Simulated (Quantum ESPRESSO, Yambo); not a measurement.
# Mg2Si (Fm-3m): G0W0 on several meshes in Yambo, part 2 of 2

Aim: the GW shift of Mg2Si (Fm-3m) against the k mesh.

Quantum ESPRESSO 7.5 and Yambo 5.3.0; PBE and many-body steps on it, plane waves. Known limits of the many-body steps: not at the basis limit; coarse k mesh.

So far. Step 4 (2×2×2): The gap on the mesh goes from 0.20 eV to 0.73 eV, a correction of +0.53 eV. Step 5 (Empty states on the mesh, 6×6×6 mesh, 116 bands): On this mesh the gap is 0.203 eV.

### 6. Conversion and set-up

This step: Yambo 5.3.0; conversion and set-up on PBE, plane waves, norm-conserving pseudopotentials.

Command:

```
(cd o/x.save; p2y > p2y.log; mv SAVE ../..); yambo > setup.log
```

The log of the run:

```text
 Yambo, version 5.3.0

 [02] CORE Variables Setup
 =========================

  [02.01] Unit cells
  ==================

  Cell kind             :  FCC
  Atoms in the cell     :  Mg  Si
  number of Mg atoms    :  2
  number of Si atoms    :  1

  List of atomic masses
  Mass of Mg    :  24.30500
  Mass of Si    :  28.08500

  List of atomic coordinates    : [cc]
  Mg1       :  2.999940  2.999940  2.999940  order 1
  Mg2       :  8.999821  8.999821  8.999821  order 2
  Si1       :  0.000000  0.000000  0.000000  order 3

[...]
Q [ 1]         [rlu]:  0.000000  0.000000  0.000000
 Q [ 2]         [rlu]:  0.94081E-17 -0.18347E-16  0.16667
 Q [ 3]         [rlu]:  0.18816E-16 -0.36695E-16  0.33333
[...]
Q [ 8]         [rlu]:  0.10906E-16  0.16667     -0.33333
 Q [ 9]         [rlu]:  0.89394E-17  0.16667     -0.16667
 Q [10]         [rlu]:  0.99843E-17  0.33333      0.33333
     [... 4 further rows ...]
 Q [15]         [rlu]:  0.166667  0.333333 -0.333333
 Q [16]         [rlu]:  0.166667 -0.500000 -0.333333

  [03.01] X indexes
  =================

   [03.01.01] Sigma indexes
   ========================

 [06] Game Over & Game summary
```

### 7. 6×6×6

This step: G0W0 on PBE, plane waves, norm-conserving pseudopotentials.

Input file gw14.in:

```
HF_and_locXC
gw0
dyson
ppa
em1d
rim_cut
RandQpts= 1000000
RandGvec= 1 RL
EXXRLvcs= 76 Ry
VXCRLvcs= 304 Ry
Chimod= "HARTREE"
% BndsRnXp
 1 | 116 |
%
NGsBlkXp= 12 Ry
% LongDrXp
 1 | 1 | 1 |
%
% GbndRnge
 1 | 116 |
%
DysSolver= "n"
ExtendOut
PPAPntXp= 27.21138 eV
% QPkrange
 1 | 1 | 11 | 14 |
 13 | 13 | 11 | 14 |
%
```

Command:

```
OMP_NUM_THREADS=1 mpirun -n 4 yambo -F gw14.in -J gw14 -C gw14 > gw14.log
```

The log of the run:

```text
 Yambo, version 5.3.0

 [02] CORE Variables Setup
 =========================

  [... cell, symmetries and grids as in the set-up ...]

  [02.05] Energies & Occupations
  ==============================

  [X] === General ===
  [X] Electronic Temperature                        :  0.000000  0.000000 [eV K]
  [X] Bosonic    Temperature                        :  0.000000  0.000000 [eV K]
  [X] Finite Temperature mode                       : no
  [X] El. density                                   :  0.37493E+24 [cm-3]
  [X] Fermi Level                                   :  5.863858 [eV]

  [X] === Gaps and Widths ===
  [X] Conduction Band Min                           :  0.202745 [eV]
  [X] Valence Band Max                              :  0.000000 [eV]
  [X] Filled Bands                                  :  12
  [X] Empty Bands                                   :   13  116
  [X] Direct Gap                                    :  1.861212 [eV]
  [X] Direct Gap localized at k                     :  1
  [X] Indirect Gap                                  :  0.202745 [eV]
  [X] Indirect Gap between kpts                     :   1  13
  [X] Last valence band width                       :  2.522386 [eV]
  [X] 1st conduction band width                     :  2.265102 [eV]

 [03] Transferred momenta grid and indexing
 ==========================================

 IBZ Q-points                                      :  16
 BZ  Q-points                                      :  216

 K/Q-points units:
 rlu = crystal or reduced units; cc = cartesian coordinates; iku = interal k-units

 Q [ 1]         [rlu]:  0.000000  0.000000  0.000000
 Q [ 2]         [rlu]:  0.94081E-17 -0.18347E-16  0.16667
 Q [ 3]         [rlu]:  0.18816E-16 -0.36695E-16  0.33333
[...]
NLCC RL compoments                               :   38781
  PP Number of Atomic Species                      :  2
  NLCC RL compoments                               :   38781

 [xc] E_xc :  -17.06761 [Ha]
      E_xc :  -34.13521 [Ry]

  Local XC kind (lXC) : Perdew, Burke & Ernzerhof(X)+Perdew, Burke & Ernzerhof(C)
  Non-Local XC kind (nlXC) : Hartree-Fock

  Corrections @ K [1] :  [eV]
 <11|nlXC|11> = -11.09854 -0.13110E-16 <11|lXC|11> = -10.05575  0.49717E-21
 <12|nlXC|12> = -11.09860  0.72378E-17 <12|lXC|12> = -10.05575 -0.18882E-15
 <13|nlXC|13> = -5.407779 -0.18271E-17 <13|lXC|13> = -9.252979  0.18880E-15
[...]
Corrections @ K [13] :  [eV]
[...]
<13|nlXC|13> = -4.623024  0.17204E-17 <13|lXC|13> = -7.767293  0.10326E-16
 <14|nlXC|14> = -6.173448 -0.10804E-17 <14|lXC|14> = -9.464797  0.11800E-16

 [08] Dyson equation: Newton solver
 ==================================

  [08.01] G0W0 (W PPA)
  ====================

  [  GW  ] Bands range     :    1  116
  [GW/PPA] G damping       :  0.100000 [eV]

  QP @ state[ 1 ] K range:  1  1
  QP @ state[ 1 ] b range:  11  14
  QP @ state[ 2 ] K range:  13  13
  QP @ state[ 2 ] b range:  11  14

   Sc/G bands                                       :    1  116
   Sc/G damping                                     :  0.100000 ev
   Sc bands terminator                              : no
   Sx RL components                                 :   4957

   QP @ state[ 1 ] K range                          :  1  1
   QP @ state[ 1 ] b range                          :  11  14
   QP @ state[ 2 ] K range                          :  13  13
   QP @ state[ 2 ] b range                          :  11  14
   GF energies kind                                 : Perdew, Burke & Ernzerhof(X)+Perdew, Burke & Ernzerhof(C)
   GF WF`s kind                                     : Perdew, Burke & Ernzerhof(X)+Perdew, Burke & Ernzerhof(C)
   Xs energies kind                                 : Perdew, Burke & Ernzerhof(X)+Perdew, Burke & Ernzerhof(C)
   Xs WF`s kind                                     : Perdew, Burke & Ernzerhof(X)+Perdew, Burke & Ernzerhof(C)

 [11] Game Over & Game summary
```

This step gave:

```yaml
g0w0_gap_on_the_points_computed: 0.5986 eV
starting_gap_on_the_mesh: 0.2027 eV
k_of_the_valence_top: 0, 0, 0
k_of_the_conduction_bottom: 0, -0.5, -0.5
least_direct_g0w0_gap_on_the_computed_points: 2.322 eV
z_at_the_valence_top: 0.7556
z_at_the_conduction_bottom: 0.7771
```

Against G0W0 in Yambo (2×2×2 mesh, 116 bands, screening to 163.3 eV, Godby-Needs plasmon pole), the gap moves by −0.132 eV.

### 8. Side by side

| run | mesh | bands | screening cutoff (eV) | DFT gap (eV) | gap on the mesh (eV) | direct (eV) |
| --- | --- | --- | --- | --- | --- | --- |
| 2×2×2 | 2×2×2 | 116 | 163.3 | 0.203 | 0.731 | 2.457 |
| 6×6×6 | 6×6×6 | 116 | 163.3 | 0.203 | 0.599 | 2.322 |

### 9. What came out

| Item | Value |
| --- | --- |
| 2×2×2 | 0.731 eV |
| 6×6×6 | 0.599 eV |
| known limits | not at the basis limit; coarse k mesh |

What this shows: 6×6×6: −0.132 eV against 2×2×2. Bands and cutoff are finite, so the gap is not at the basis limit. The miss can reach some tenths of an eV and take either sign; the mesh is an error of its own. In the G0W0 runs levels were corrected at 2 k points alone, so a gap called «on the mesh» is the least over those, and an edge elsewhere would be missed. The 2×2×2 mesh is coarse for this cell, which bears on the long-range parts of exchange and screening.

[Paths, hosts, dates, memory and timing lines, banners, echoed tables and standing remarks are left out of the program output.]

[Logs are printed without paths, hosts, clocks, repeated set-up lines and the standing remarks that a program may print on its own settings, such as how far it seeks lower states.]

[Runs of the session that timed out or met a known fault of the program may be left out.]

[Hosts, paths, dates, database ids (printed as entryN), source tags and the programs' standing remarks are cut or masked in the printed files.]
